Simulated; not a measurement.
## V_O (site 1) in CaAl2SiO6 (C2), charge +2

One charge state (+2) of a vacancy in CaAl2SiO6 (C2), run in a cell of 80 host atoms with 1 O taken out.

Method: plane-wave PAW DFT, PBEsol; relaxation and single points of a defect supercell at fixed charge in a uniform background.

## (1) The structure

The cell holds 79 atoms: 8 Ca, 16 Al, 8 Si and 47 O. Its edges and angles: a = 10.110 Å, b = 9.623 Å, c = 12.923 Å, α = 50.7°, β = 62.5°, γ = 81.8°. It derives from CaAl2SiO6 (space group C2). Nearest the centre at fractional (0.342, 0.521, 0.574): Al10 at 1.76 Å, Al22 at 1.89 Å, Al20 at 1.98 Å, Ca1 at 2.37 Å, O57 at 2.51 Å, O46 at 2.63 Å, O61 at 2.70 Å, O51 at 2.72 Å. The cell carries charge +2.

Known beforehand: the electronic dielectric constant, principal values (3.15, 3.19, 3.29), and the static one, (9.52, 8.94, 9.96), from a response run on this crystal (DFPT, PBEsol) at that run's own cell.

The cell's shortest repeat is 9.6 Å.

## (2) Relaxing the atoms, PBEsol

Each atom starts 0.05 Å or so off its site in a random direction. Forces are taken at one point at (¼, ¼, ¼). The cell holds 2 electrons fewer than the neutral one, with a uniform background that keeps it neutral on the whole.

Input file qp2.relax/input.yaml:

```yaml
crystal:
  lattice:
    - [-1.45684104, 8.62266297, 5.07281174]
    - [8.16835368, 0.0, 5.08653488]
    - [9.62519472, 8.62266297, 0.01372314]
  atoms:
    - { symbol: Ca, position: [0.34408007, 0.65591993, 0.34408007] }
    - { symbol: Ca, position: [0.34408007, 0.65591993, 0.84408007] }
    - { symbol: Ca, position: [0.84408007, 0.15591993, 0.34408007] }
    - { symbol: Ca, position: [0.84408007, 0.15591993, 0.84408007] }
    - { symbol: Ca, position: [0.40596147, 0.09403853, 0.40596147] }
    - { symbol: Ca, position: [0.40596147, 0.09403853, 0.90596147] }
    - { symbol: Ca, position: [0.90596147, 0.59403853, 0.40596147] }
    - { symbol: Ca, position: [0.90596147, 0.59403853, 0.90596147] }
    - { symbol: Al, position: [0.28875168, 0.67362881, 0.11146309] }
    - { symbol: Al, position: [0.28875168, 0.67362881, 0.61146309] }
    - { symbol: Al, position: [0.78875168, 0.17362881, 0.11146309] }
    - { symbol: Al, position: [0.78875168, 0.17362881, 0.61146309] }
    - { symbol: Al, position: [0.11146309, 0.92615642, 0.28875168] }
    - { symbol: Al, position: [0.11146309, 0.92615642, 0.78875168] }
    - { symbol: Al, position: [0.61146309, 0.42615642, 0.28875168] }
    - { symbol: Al, position: [0.61146309, 0.42615642, 0.78875168] }
    - { symbol: Al, position: [0.04438819, 0.95561181, 0.04438819] }
    - { symbol: Al, position: [0.04438819, 0.95561181, 0.54438819] }
    - { symbol: Al, position: [0.54438819, 0.45561181, 0.04438819] }
    - { symbol: Al, position: [0.54438819, 0.45561181, 0.54438819] }
    - { symbol: Al, position: [0.20509845, 0.29490155, 0.20509845] }
    - { symbol: Al, position: [0.20509845, 0.29490155, 0.70509845] }
    - { symbol: Al, position: [0.70509845, 0.79490155, 0.20509845] }
    - { symbol: Al, position: [0.70509845, 0.79490155, 0.70509845] }
    - { symbol: Si, position: [0.45995899, 0.07301229, 0.13629633] }
    - { symbol: Si, position: [0.45995899, 0.07301229, 0.63629633] }
    - { symbol: Si, position: [0.95995899, 0.57301229, 0.13629633] }
    - { symbol: Si, position: [0.95995899, 0.57301229, 0.63629633] }
    - { symbol: Si, position: [0.13629633, 0.33073239, 0.45995899] }
    - { symbol: Si, position: [0.13629633, 0.33073239, 0.95995899] }
    - { symbol: Si, position: [0.63629633, 0.83073239, 0.45995899] }
    - { symbol: Si, position: [0.63629633, 0.83073239, 0.95995899] }
    - { symbol: O, position: [0.34225747, 0.52111072, 0.074225] }
    - { symbol: O, position: [0.34225747, 0.52111072, 0.574225] }
    - { symbol: O, position: [0.84225747, 0.02111072, 0.074225] }
    - { symbol: O, position: [0.84225747, 0.02111072, 0.574225] }
    - { symbol: O, position: [0.21563024, 0.85939904, 0.01263159] }
    - { symbol: O, position: [0.21563024, 0.85939904, 0.51263159] }
    - { symbol: O, position: [0.71563024, 0.35939904, 0.01263159] }
    - { symbol: O, position: [0.71563024, 0.35939904, 0.51263159] }
    - { symbol: O, position: [0.17532532, 0.54854962, 0.30954356] }
    - { symbol: O, position: [0.17532532, 0.54854962, 0.80954356] }
    - { symbol: O, position: [0.67532532, 0.04854962, 0.30954356] }
    - { symbol: O, position: [0.67532532, 0.04854962, 0.80954356] }
    - { symbol: O, position: [0.074225, 0.06240681, 0.34225747] }
    - { symbol: O, position: [0.074225, 0.06240681, 0.84225747] }
    - { symbol: O, position: [0.574225, 0.56240681, 0.34225747] }
    - { symbol: O, position: [0.574225, 0.56240681, 0.84225747] }
    - { symbol: O, position: [0.01263159, 0.91233913, 0.21563024] }
    - { symbol: O, position: [0.01263159, 0.91233913, 0.71563024] }
    - { symbol: O, position: [0.51263159, 0.41233913, 0.21563024] }
    - { symbol: O, position: [0.51263159, 0.41233913, 0.71563024] }
    - { symbol: O, position: [0.30954356, 0.9665815, 0.17532532] }
    - { symbol: O, position: [0.30954356, 0.9665815, 0.67532532] }
    - { symbol: O, position: [0.80954356, 0.4665815, 0.17532532] }
    - { symbol: O, position: [0.80954356, 0.4665815, 0.67532532] }
    - { symbol: O, position: [0.40626962, 0.211244, 0.17608095] }
    - { symbol: O, position: [0.40626962, 0.211244, 0.67608095] }
    - { symbol: O, position: [0.90626962, 0.711244, 0.17608095] }
    - { symbol: O, position: [0.90626962, 0.711244, 0.67608095] }
    - { symbol: O, position: [0.03524197, 0.40859294, 0.23051285] }
    - { symbol: O, position: [0.03524197, 0.40859294, 0.73051285] }
    - { symbol: O, position: [0.53524197, 0.90859294, 0.23051285] }
    - { symbol: O, position: [0.53524197, 0.90859294, 0.73051285] }
    - { symbol: O, position: [0.07278592, 0.69155095, 0.45349775] }
    - { symbol: O, position: [0.07278592, 0.69155095, 0.95349775] }
    - { symbol: O, position: [0.57278592, 0.19155095, 0.45349775] }
    - { symbol: O, position: [0.57278592, 0.19155095, 0.95349775] }
    - { symbol: O, position: [0.17608095, 0.20640544, 0.40626962] }
    - { symbol: O, position: [0.17608095, 0.20640544, 0.90626962] }
    - { symbol: O, position: [0.67608095, 0.70640544, 0.40626962] }
    - { symbol: O, position: [0.67608095, 0.70640544, 0.90626962] }
    - { symbol: O, position: [0.23051285, 0.32565224, 0.03524197] }
    - { symbol: O, position: [0.23051285, 0.32565224, 0.53524197] }
    - { symbol: O, position: [0.73051285, 0.82565224, 0.03524197] }
    - { symbol: O, position: [0.73051285, 0.82565224, 0.53524197] }
    - { symbol: O, position: [0.45349775, 0.78216538, 0.07278592] }
    - { symbol: O, position: [0.45349775, 0.78216538, 0.57278592] }
    - { symbol: O, position: [0.95349775, 0.28216538, 0.07278592] }
    - { symbol: O, position: [0.95349775, 0.28216538, 0.57278592] }
  supercell: [1, 1, 1]
  defects: [{ vacancy: 33 }]
total_charge: 2
basis:
  ecutwfc: 420
  xc_grid: 2
hamiltonian:
  xc: pbesol
  pseudopotentials: { kind: paw, paw: { folder: soft_1 }, xc_functional: pbe }
kpoints:
  mp_grid: { grid: [1, 1, 1], shift: [0.25, 0.25, 0.25] }
scf:
  occupations: { method: fixed }
  max_iter: 80
output:
  forces: true
  charged_corrections:
    epsilon: [[3.17, 0.0, 0.05], [0.0, 3.19, 0.0], [0.05, 0.0, 3.27]]
    static_epsilon: [9.52, 8.94, 9.96]
relax:
  f_tol: 0.02
  max_steps: 80
  random_displacement: { amplitude: 0.05, seed: 7708 }
checkpoint:
  write: "../qp2.relax.run"
  compress: false
  write_wavefunctions: true
  write_every: 100000
```

Command:

```console
$ dft run input.yaml --threads 4 --pin off --max-ram 7536MiB --backend cpu --events-out ev --progress --plain --runs-dir out
```

Numbers of over 12 decimals in the logs are rounded to 6 here.

The log of the run:

```text
[... repeated set-up lines and file paths are left out, and long positions are rounded to six places ...]
Engine: dft, aarch64-unknown-linux-gnu
Pseudopotentials: kind: paw
Pseudopotential: Ca, paw, valence charge 10, recommended cutoff 420 eV (normal), soft_1/Ca.paw
Pseudopotential: Al, paw, valence charge 3, recommended cutoff 420 eV (normal), soft_1/Al.paw
Pseudopotential: Si, paw, valence charge 4, recommended cutoff 420 eV (normal), soft_1/Si.paw
Pseudopotential: O, paw, valence charge 6, recommended cutoff 420 eV (normal), soft_1/O.paw
Functional definition: PBEsol
  exchange = pbesol_x
  correlation = pbesol_c
Crystal: 79 atoms, lattice volume = 842.379 Å³
Basis set: ecut = 420 eV, 16435 PW (Γ), exchange–correlation on 144×144×180 points (8 copies of the dense FFT grid, shifted against one another)
Bands: 299, of which v1, the nominal top of the filled ones, is band 220 counted from 1 (219 counted from 0)
Symmetry: 1 space group operations
k-points: 1
Non-local potential: Ca, projectors of the file, l = 0: 3, l = 1: 2, l = 2: 2
Non-local potential: Al, projectors of the file, l = 0: 2, l = 1: 2, l = 2: 1
Non-local potential: Si, projectors of the file, l = 0: 2, l = 1: 2, l = 2: 1
Non-local potential: O, projectors of the file, l = 0: 2, l = 1: 2, l = 2: 1
PAW form: soft (Blöchl's): semilocal exchange-correlation on the pseudo side does not see the compensation charge
PAW frozen core: Ca, regenerated for the run's functional, and the local potential with it (the file was generated under x = pbe(κ = 0.804, μ = 0.219515), c = pbe(β = 0.066725))
PAW frozen core: Al, regenerated for the run's functional, and the local potential with it (the file was generated under x = pbe(κ = 0.804, μ = 0.219515), c = pbe(β = 0.066725))
PAW frozen core: Si, regenerated for the run's functional, and the local potential with it (the file was generated under x = pbe(κ = 0.804, μ = 0.219515), c = pbe(β = 0.066725))
PAW frozen core: O, regenerated for the run's functional, and the local potential with it (the file was generated under x = pbe(κ = 0.804, μ = 0.219515), c = pbe(β = 0.066725))
PAW one-centre angular grid: Ca, 110 points (default); XC on 64 Gauss nodes
PAW one-centre angular grid: Al, 110 points (default); XC on 64 Gauss nodes
PAW one-centre angular grid: Si, 110 points (default); XC on 64 Gauss nodes
PAW one-centre angular grid: O, 110 points (default); XC on 64 Gauss nodes
Initial density: superposition of atomic densities (chi_scale 0.1, normalization cell, long waves kept (reshape's long-wave potential 0.24 eV rms))
Initial wavefunctions: pseudopotential atomic-orbital guess
Functional: x = pbesol(κ = 0.804, μ = 0.123457), c = pbesol(β = 0.046)
SCF iter   1: F=—  HF=-54249.935061 eV  |F-HF|=—  |Δ(HF+E_count)|=         —  Δρ=1.00e-1  dr2=1.23e2  ethr=3.10e-3  ⟨swp⟩=8.0  Hψ=953  notcnv=0  defer=77
preconditioner: auto → Resta (q_TF=auto, 2.448 Å⁻¹)  ε∞=3.4  [insulator: Δε(μ)=2.492 eV  Ē_g=17.039 eV  n_scr=194 (ndim 8)  ℏωp=26.3 eV  f_vac=0.000  ε∞_Penn≈3.4]
SCF iter   2: F=—  HF=-54213.906529 eV  |F-HF|=—  |Δ(HF+E_count)|=    3.60e1  Δρ=4.24e-2  dr2=2.04e1  ethr=3.10e-3  ⟨swp⟩=6.0  Hψ=543  notcnv=0  defer=76
SCF iter   3: F=—  HF=-54207.775181 eV  |F-HF|=—  |Δ(HF+E_count)|=    6.13e0  Δρ=2.25e-2  dr2=7.11e0  ethr=3.10e-3  ⟨swp⟩=5.0  Hψ=538  notcnv=0  defer=77
SCF iter   4: F=—  HF=-54208.733789 eV  |F-HF|=—  |Δ(HF+E_count)|=   9.59e-1  Δρ=2.38e-2  dr2=5.64e0  ethr=1.62e-3  ⟨swp⟩=5.0  Hψ=415  notcnv=0  defer=77
SCF iter   5: F=—  HF=-54207.563682 eV  |F-HF|=—  |Δ(HF+E_count)|=    1.17e0  Δρ=8.92e-3  dr2=1.19e0  ethr=1.28e-3  ⟨swp⟩=3.0  Hψ=466  notcnv=0  defer=77
SCF iter   6: F=—  HF=-54207.347406 eV  |F-HF|=—  |Δ(HF+E_count)|=   2.16e-1  Δρ=4.44e-3  dr2=2.57e-1  ethr=2.70e-4  ⟨swp⟩=4.0  Hψ=372  notcnv=0  defer=77
SCF iter   7: F=—  HF=-54207.320198 eV  |F-HF|=—  |Δ(HF+E_count)|=   2.72e-2  Δρ=3.77e-3  dr2=1.74e-1  ethr=5.84e-5  ⟨swp⟩=2.0  Hψ=455  notcnv=0  defer=77
SCF iter   8: F=—  HF=-54207.294032 eV  |F-HF|=—  |Δ(HF+E_count)|=   2.62e-2  Δρ=1.12e-3  dr2=1.37e-2  ethr=3.96e-5  ⟨swp⟩=3.0  Hψ=373  notcnv=0  defer=77
SCF iter   9: F=—  HF=-54207.295592 eV  |F-HF|=—  |Δ(HF+E_count)|=   1.56e-3  Δρ=1.19e-3  dr2=2.32e-2  ethr=3.12e-6  ⟨swp⟩=2.0  Hψ=371  notcnv=0  defer=77
SCF iter  10: F=—  HF=-54207.295007 eV  |F-HF|=—  |Δ(HF+E_count)|=   5.85e-4  Δρ=1.95e-3  dr2=6.17e-2  ethr=3.12e-6  ⟨swp⟩=2.0  Hψ=454  notcnv=0  defer=77  recentre
SCF iter  11: F=—  HF=-54207.294963 eV  |F-HF|=—  |Δ(HF+E_count)|=   4.38e-5  Δρ=9.87e-4  dr2=1.68e-2  ethr=3.12e-6  ⟨swp⟩=3.0  Hψ=372  notcnv=0  defer=77
SCF iter  12: F=—  HF=-54207.293929 eV  |F-HF|=—  |Δ(HF+E_count)|=   1.03e-3  Δρ=5.97e-4  dr2=5.95e-3  ethr=3.12e-6  ⟨swp⟩=1.0  Hψ=224  notcnv=0  defer=77
SCF iter  13: F=—  HF=-54207.293574 eV  |F-HF|=—  |Δ(HF+E_count)|=   3.56e-4  Δρ=2.32e-4  dr2=1.00e-3  ethr=1.35e-6  ⟨swp⟩=2.0  Hψ=225  notcnv=0  defer=76
SCF iter  14: F=—  HF=-54207.293556 eV  |F-HF|=—  |Δ(HF+E_count)|=   1.74e-5  Δρ=2.05e-4  dr2=7.39e-4  ethr=2.27e-7  ⟨swp⟩=2.0  Hψ=233  notcnv=0  defer=76
SCF iter  15: F=—  HF=-54207.293530 eV  |F-HF|=—  |Δ(HF+E_count)|=   2.67e-5  Δρ=5.89e-5  dr2=5.75e-5  ethr=1.68e-7  ⟨swp⟩=1.0  Hψ=224  notcnv=0  defer=76
SCF iter  16: F=-54207.293524 eV  HF=-54207.293527 eV  |F-HF|=3.01e-6  |Δ(HF+E_count)|=   2.28e-6  Δρ=1.48e-5  dr2=3.64e-6  ethr=2.27e-9  ⟨swp⟩=3.0  Hψ=700  notcnv=0
SCF 1 converged in 16 iterations: F = -54207.293524 eV  dr2 = 3.64e-6
  greatest PAW one-centre occupation: 0.995 electrons in one spin orbital (limit 2), on the Ca atom at site 3 (counted from 0), in its partial waves of l = 0
relax step   1: F+E_penalty+E_count = -54207.29352446 eV  Δ(F+E_penalty+E_count) = +0.000e0 eV  max|allowed force component| = 3.459e0 eV/Å  Δτ_max = 0.0000 Å  (16 SCF iters, dr2 threshold 1.00e-5 eV, accepted)
[... the SCF cycles and remarks between the steps are left out from here to the last step ...]
relax step   2: F+E_penalty+E_count = -54209.98766796 eV  Δ(F+E_penalty+E_count) = -2.694e0 eV  max|allowed force component| = 2.401e0 eV/Å  Δτ_max = 0.1949 Å  (7 SCF iters, dr2 threshold 1.00e-4 eV, accepted)
relax step   3: F+E_penalty+E_count = -54211.47579250 eV  Δ(F+E_penalty+E_count) = -1.488e0 eV  max|allowed force component| = 9.111e-1 eV/Å  Δτ_max = 0.1985 Å  (6 SCF iters, dr2 threshold 1.00e-4 eV, accepted)
relax step   4: F+E_penalty+E_count = -54211.81048009 eV  Δ(F+E_penalty+E_count) = -3.347e-1 eV  max|allowed force component| = 3.491e-1 eV/Å  Δτ_max = 0.2000 Å  (6 SCF iters, dr2 threshold 1.00e-4 eV, accepted)
relax step   5: F+E_penalty+E_count = -54211.94116994 eV  Δ(F+E_penalty+E_count) = -1.307e-1 eV  max|allowed force component| = 4.384e-1 eV/Å  Δτ_max = 0.2000 Å  (7 SCF iters, dr2 threshold 1.75e-5 eV, accepted)
relax step   6: F+E_penalty+E_count = -54212.08706726 eV  Δ(F+E_penalty+E_count) = -1.459e-1 eV  max|allowed force component| = 4.869e-1 eV/Å  Δτ_max = 0.1951 Å  (6 SCF iters, dr2 threshold 2.82e-5 eV, accepted)
relax step   7: F+E_penalty+E_count = -54212.23571133 eV  Δ(F+E_penalty+E_count) = -1.486e-1 eV  max|allowed force component| = 5.609e-1 eV/Å  Δτ_max = 0.1951 Å  (5 SCF iters, dr2 threshold 1.00e-4 eV, accepted)
relax step   8: F+E_penalty+E_count = -54212.16669290 eV  Δ(F+E_penalty+E_count) = +6.902e-2 eV  max|allowed force component| = 1.751e0 eV/Å  Δτ_max = 0.1951 Å  (6 SCF iters, dr2 threshold 1.00e-4 eV, rejected (line search))
relax step   9: F+E_penalty+E_count = -54212.36089273 eV  Δ(F+E_penalty+E_count) = -1.252e-1 eV  max|allowed force component| = 2.271e-1 eV/Å  Δτ_max = 0.0975 Å  (8 SCF iters, accepted)
relax step  10: F+E_penalty+E_count = -54212.37896694 eV  Δ(F+E_penalty+E_count) = -1.807e-2 eV  max|allowed force component| = 3.890e-2 eV/Å  Δτ_max = 0.0538 Å  (6 SCF iters, dr2 threshold 8.46e-6 eV, accepted)
SCF iter   1: F=—  HF=-54212.381317 eV  |F-HF|=—  |Δ(HF+E_count)|=         —  Δρ=6.21e-4  dr2=3.54e-3  ethr=6.50e-6  ⟨swp⟩=5.0  Hψ=771  notcnv=0  defer=77
SCF iter   2: F=—  HF=-54212.380378 eV  |F-HF|=—  |Δ(HF+E_count)|=   9.39e-4  Δρ=2.99e-4  dr2=7.90e-4  ethr=8.04e-7  ⟨swp⟩=2.0  Hψ=519  notcnv=0  defer=77
SCF iter   3: F=—  HF=-54212.380178 eV  |F-HF|=—  |Δ(HF+E_count)|=   2.00e-4  Δρ=1.18e-4  dr2=1.02e-4  ethr=1.80e-7  ⟨swp⟩=2.0  Hψ=439  notcnv=0  defer=77
SCF iter   4: F=—  HF=-54212.380142 eV  |F-HF|=—  |Δ(HF+E_count)|=   3.60e-5  Δρ=3.66e-5  dr2=9.47e-6  ethr=2.33e-8  ⟨swp⟩=2.0  Hψ=375  notcnv=0  defer=72
SCF iter   5: F=—  HF=-54212.380133 eV  |F-HF|=—  |Δ(HF+E_count)|=   8.71e-6  Δρ=1.02e-5  dr2=7.18e-7  ethr=2.15e-9  ⟨swp⟩=2.0  Hψ=375  notcnv=0  defer=72
SCF iter   6: F=—  HF=-54212.380133 eV  |F-HF|=—  |Δ(HF+E_count)|=   2.27e-7  Δρ=6.05e-6  dr2=2.33e-7  ethr=2.27e-11  ⟨swp⟩=4.0  Hψ=917  notcnv=0
SCF iter   7: F=-54212.380133 eV  HF=-54212.380133 eV  |F-HF|=4.96e-9  |Δ(HF+E_count)|=   2.21e-8  Δρ=1.11e-6  dr2=9.39e-9  ethr=2.27e-11  ⟨swp⟩=4.0  Hψ=876  notcnv=0
SCF 11 converged in 7 iterations: F = -54212.380133 eV  dr2 = 9.39e-9
relax step  11: F+E_penalty+E_count = -54212.38013340 eV  Δ(F+E_penalty+E_count) = -1.166e-3 eV  max|allowed force component| = 1.254e-2 eV/Å  Δτ_max = 0.0068 Å  (7 SCF iters, accepted)
NSCF: frozen V_eff on 1 k-points
the band table was solved once a step of the walk had ended and its energy, with any forces and stress, was formed, with the checks that follow a solve (1441 applications of the Hamiltonian). They found nothing against the state; [...]
SCF converged after 7 iterations
Free energy (F): -54212.380133 eV
Harris-Foulkes:  -54212.380133 eV  (|F-HF|=4.96e-9)
Internal energy: -54212.380133 eV  (E = F + TS)
E sigma→0 (E₀):  -54212.380133 eV
Fermi energy:    6.748620 eV
--- Per-component energies (eV) ---
  E_band       = -1098.203525
  E_kinetic    = 10818.911073
  E_local      = -22364.049676  (includes V_loc(G=0)·N_el)
  E_nonlocal   = 3530.327294
  E_hartree    = 8035.620390
  E_xc         = -5426.242874
  E_vxc        = -6440.094708  (∫ρ·V_xc dr)
  E_paw        = -25442.290693  (= ΣΔE_a)
  E_vpaw       = -2714.574914  (= ΣTr[D̂ρ^β])
  E_aug_tail   = 0.037424  (compensation charges beyond the density's cutoff)
  E_ewald      = -23367.860670
  E_core_change = 3.167598  (= ΣΔE_core)
  E_smearing   = -0.000000  (= −TS)
  E_closure    = -0.000000  (closes the sum)
  E_deformation_potential = 33.490015  (in the stress; not in F)
  Σ components = -54212.380133   (vs F -54212.380133, Δ=0.00e0)
--- Forces (eV/Å), atoms counted from 1 ---
  atom   1  Ca     0.00195993    -0.00358716    -0.00435432
  atom   2  Ca    -0.00118896     0.00575455     0.00036714
  [... 7 atoms left out ...]
  atom  10  Al     0.00215298    -0.00152854     0.01069940
  [... 9 atoms left out ...]
  atom  20  Al     0.00489301     0.00231869    -0.01000421
  [... 1 atom left out ...]
  atom  22  Al    -0.00398242     0.00979144    -0.00922764
  [... 23 atoms left out ...]
  atom  46  O      0.00144765     0.00208608     0.00146014
  [... 4 atoms left out ...]
  atom  51  O     -0.00315509    -0.00364311     0.00164418
  [... 5 atoms left out ...]
  atom  57  O      0.00251276    -0.00294103     0.00236442
  [... 3 atoms left out ...]
  atom  61  O      0.00079039     0.00061745    -0.00123181
  [... 11 atoms left out ...]
  atom  73  O     -0.00203089     0.00275836    -0.00091552
  [... 3 atoms left out ...]
  atom  77  O      0.00129407     0.00091397    -0.00187502
  [... 2 atoms left out ...]
  max |Σ_I F_I| component: 6.59e-5 eV/Å
--- Charged-cell corrections in eV (Makov–Payne, q = +2.000 e, ε = [9.520, 8.940, 9.960]) ---
  F (periodic)     = -54212.380133  (uncorrected; the corrections below are reported, never added to it)
  E_corr1          = +0.924754  (monopole, q²α_M/2ε̄L, of the cell on which ε is isotropic)
  F Makov-Payne    = -54211.455379  (F + E_corr1; no measured alignment; for a localised charge, not one spread in a band: unchecked)
  no potential alignment in this run, which stands beside a crystal: run the host's input off dft write-host-input, and read the two finished runs by dft place-levels (neither reads a slab, a wire or a sheet, whose cell leaves a vacuum)
--- Band table (eV) ---
  k-point 0: bands = ["-31.2946", "-30.9980", "-30.9085", "-30.8985", [... 291 left out ...] "16.6598", "16.7348", "16.7724", "16.8574"]
--- Relaxed structure (11 steps of the walk, 10 accepted, 0 SCFs on fresh bases) ---
  F+E_penalty+E_count = -54212.38013340 eV   max|allowed force component| = 1.254e-2 eV/Å
  atoms:
    - { symbol: Ca, position: [0.341777, 0.668372, 0.327984] }
    - { symbol: Ca, position: [0.343825, 0.648778, 0.846002] }
    [... 7 atoms left out ...]
    - { symbol: Al, position: [0.253648, 0.675427, 0.626487] }
    [... 9 atoms left out ...]
    - { symbol: Al, position: [0.584812, 0.447005, 0.534158] }
    [... 1 atom left out ...]
    - { symbol: Al, position: [0.207421, 0.273019, 0.709414] }
    [... 23 atoms left out ...]
    - { symbol: O, position: [0.560106, 0.554597, 0.360955] }
    [... 4 atoms left out ...]
    - { symbol: O, position: [0.548783, 0.410169, 0.700814] }
    [... 5 atoms left out ...]
    - { symbol: O, position: [0.408761, 0.227532, 0.668012] }
    [... 3 atoms left out ...]
    - { symbol: O, position: [0.146072, 0.503171, 0.647167] }
    [... 11 atoms left out ...]
    - { symbol: O, position: [0.235529, 0.333179, 0.531589] }
    [... 3 atoms left out ...]
    - { symbol: O, position: [0.440715, 0.744302, 0.578580] }
    [... 2 atoms left out ...]
```

Run time: 3.9 min. Hardware: 4 threads of Arm Neoverse N1, shared host; peak memory 1.7 GiB; 15 min of CPU time.

[end of part 1 of 2]

[Logs are printed without paths, hosts, clocks, repeated set-up lines and the standing remarks that a program may print on its own settings, such as how far it seeks lower states.]

[Hosts, paths, dates, database ids (printed as entryN), source tags and the programs' standing remarks are cut or masked in the printed files.]

[A defect's name tells the site on which it was built; relaxed atoms can leave that site.]

[For some hosts the program warned that the k-mesh of the response run may be too coarse for force constants and the static dielectric constant; such warnings are not shown here.]
